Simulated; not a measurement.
# GaP (F-43m): optical mode 1 T2, doublet against strain, fitted and tested on a withheld row

System: GaP (F-43m), 1 P and 1 Ga in the cell. From the study “GaP (F-43m) under biaxial strain in the (111) plane”.

Method: DFT LDA, scalar-relativistic, plane waves, PAW; PAW set soft_1. Settings shared by all rows: cutoff 420 eV. With the field response the log warns that the k mesh is coarse for the force constants too, so the frequencies are to be taken as unconverged. These are harmonic frequencies at zero temperature: anharmonic shifts, linewidths and thermal expansion are left out. The PAW files were made for PBE; the program adapts parts of them to the functional of the run, but their partial waves stay those of PBE, an approximation that was not tested in this session. Only the zone centre was solved, so an instability at another wavevector cannot show here.

Without the LO-TO term; optical modes are counted from below at rest and tracked from member to member by their patterns, and modes that stay within 0.3 cm⁻¹ of each other stand once; labels, where given, are those at rest; the edges not held and the atoms are relaxed in each cell.

Results; the value marked ? is withheld:

```
strain (%)  optical mode 1 T2, doublet (cm⁻¹)
        -4                             394.72
        -3                             388.16
        -2                             380.97
        -1                             373.22
         0                             364.97
         1                                  ?
         2                             347.20
         3                             337.79
         4                             328.12
```

**Question.** Fit the rows given and predict the optical mode 1 T2, doublet at strain = 1 %.

**Law.** A mode that keeps its pattern shifts smoothly with strain, linearly at first; a cubic holds the slope and its change. In symbols, ω = c0 + c1 x + c2 x² + c3 x³, x in %, with optical mode 1 T2, doublet in cm⁻¹.

**Fit.** Least squares on 8 rows gives c0 = 364.971, c1 = -8.4827, c2 = -0.22189 and c3 = 0.0098425.

```csv
strain (%),computed,fit,computed − fit
-4,394.72,394.722,-0.002
-3,388.16,388.156,0.004
-2,380.97,380.970,0.000
-1,373.22,373.222,-0.002
0,364.97,364.971,-0.001
2,347.20,347.197,0.003
3,337.79,337.792,-0.002
4,328.12,328.120,0.000
```

At zero strain the mode shifts by -8.48 cm⁻¹, or -2.32 %, for each percent of strain.

**Prediction.** At strain = 1 % the law predicts 356.276 cm⁻¹. The computed value is 356.27 cm⁻¹, within one unit of its last digit of the prediction. The row lies between fitted rows, so this is an interpolation. The miss is of the size of the rounding of the printed values.

Wall times in the study that this comes from, which may hold more runs than are used here (LDA, GaP, 2 atoms, cutoff 420 eV), all on 4 threads of Intel Xeon 6975P-C (Granite Rapids), shared host:

| run | k-mesh | runs | wall time |
| --- | --- | --- | --- |
| cell relaxation | 8×8×8 | 1 | 2.4 s |
| cell relaxation | 12×12×12 | 9 | 1.4 to 6.9 s each |
| DFPT phonons | 12×12×12 | 9 | 17 to 23 s each |

[Logs are printed without paths, hosts, clocks, repeated set-up lines and the standing remarks that a program may print on its own settings, such as how far it seeks lower states.]

[Hosts, paths, dates, database ids (printed as entryN), source tags and the programs' standing remarks are cut or masked in the printed files.]
